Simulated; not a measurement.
# Rb (I4/mmm, 1 atom in the cell): heat capacity C_V against temperature, fitted and tested on a withheld row

This is not the structure that Rb takes at ambient pressure and room temperature (bcc); it is a model or a phase of other conditions.

System: Rb (I4/mmm, 1 atom in the cell), 1 Rb in the cell. Cell as run: a = 4.826, b = 4.826, c = 4.826 Å, angles 108.2, 108.2, 112.1°, 1 atoms. From the study “Rb (I4/mmm, 1 atom in the cell): phonons and vibrational spectra”.

Method: DFT PBEsol, scalar-relativistic, plane waves, norm-conserving pseudopotentials. Settings shared by all rows: cutoff 625.862 eV, 12×12×12 k-mesh, 4×4×4 q-mesh, Methfessel-Paxton occupations, smearing width 0.15 eV. The program's warnings: vibrations at or below zero. These are harmonic frequencies at zero temperature: anharmonic shifts, linewidths and thermal expansion are left out.

Harmonic thermodynamic functions per atom, from the density of states. Interpolated from a 4×4×4 q mesh.

Computed values, one withheld:

```csv
temperature (K),heat capacity C_V (J/mol-atom/K)
0,0.00
50,23.07
100,?
200,24.79
300,24.86
400,24.88
500,24.89
600,24.90
700,24.90
800,24.90
900,24.90
1000,24.90
```

Choose a law, fit it, and give the withheld heat capacity C_V (temperature = 100 K).

**Law.** At high temperature the harmonic heat capacity approaches 3R as C_V = 3R (1 − Θ²/20T² + b/T⁴), a parabola in 1/T², with Θ the second-moment Debye temperature. Only rows above 0.85 × 3R are used. In symbols, C_V = c0 + c1 w + c2 w², w = 10⁴/T², with heat capacity C_V in J/mol-atom/K.

**Fit.** Least squares on 10 rows gives c0 = 24.9085, c1 = -0.46645 and c2 = 0.0017074.

```csv
temperature (K),w,computed,fit,computed − fit
50,4,23.07,23.070,0.000
200,0.25,24.79,24.792,-0.002
300,0.11111,24.86,24.857,0.003
400,0.0625,24.88,24.879,0.001
500,0.04,24.89,24.890,0.000
600,0.027778,24.90,24.896,0.004
700,0.020408,24.90,24.899,0.001
800,0.015625,24.90,24.901,-0.001
900,0.012346,24.90,24.903,-0.003
1000,0.01,24.90,24.904,-0.004
```

The intercept, 24.91, stands against 3R = 24.94 J/(mol K). From the linear term, Θ = √(−20 × 10⁴ c1 / c0) = 61.2 K.

**Prediction.** At temperature = 100 K, w = 1, so the law predicts 24.444 J/mol-atom/K. The computed value is 24.43 J/mol-atom/K, 0.014 below the prediction (0.1 % of it). The row lies between fitted rows, so this is an interpolation. The miss is 5.6 times the rms residual of the fit, 0.002.

Run time: 3.9 min on 4 threads of Arm Neoverse V1, shared host (DFPT phonons, PBEsol, Rb, 1 atom, k-mesh 12×12×12, cutoff 625.9 eV, q-mesh 4×4×4).

[Logs are printed without paths, hosts, clocks, repeated set-up lines and the standing remarks that a program may print on its own settings, such as how far it seeks lower states.]

[Hosts, paths, dates, database ids (printed as entryN), source tags and the programs' standing remarks are cut or masked in the printed files.]
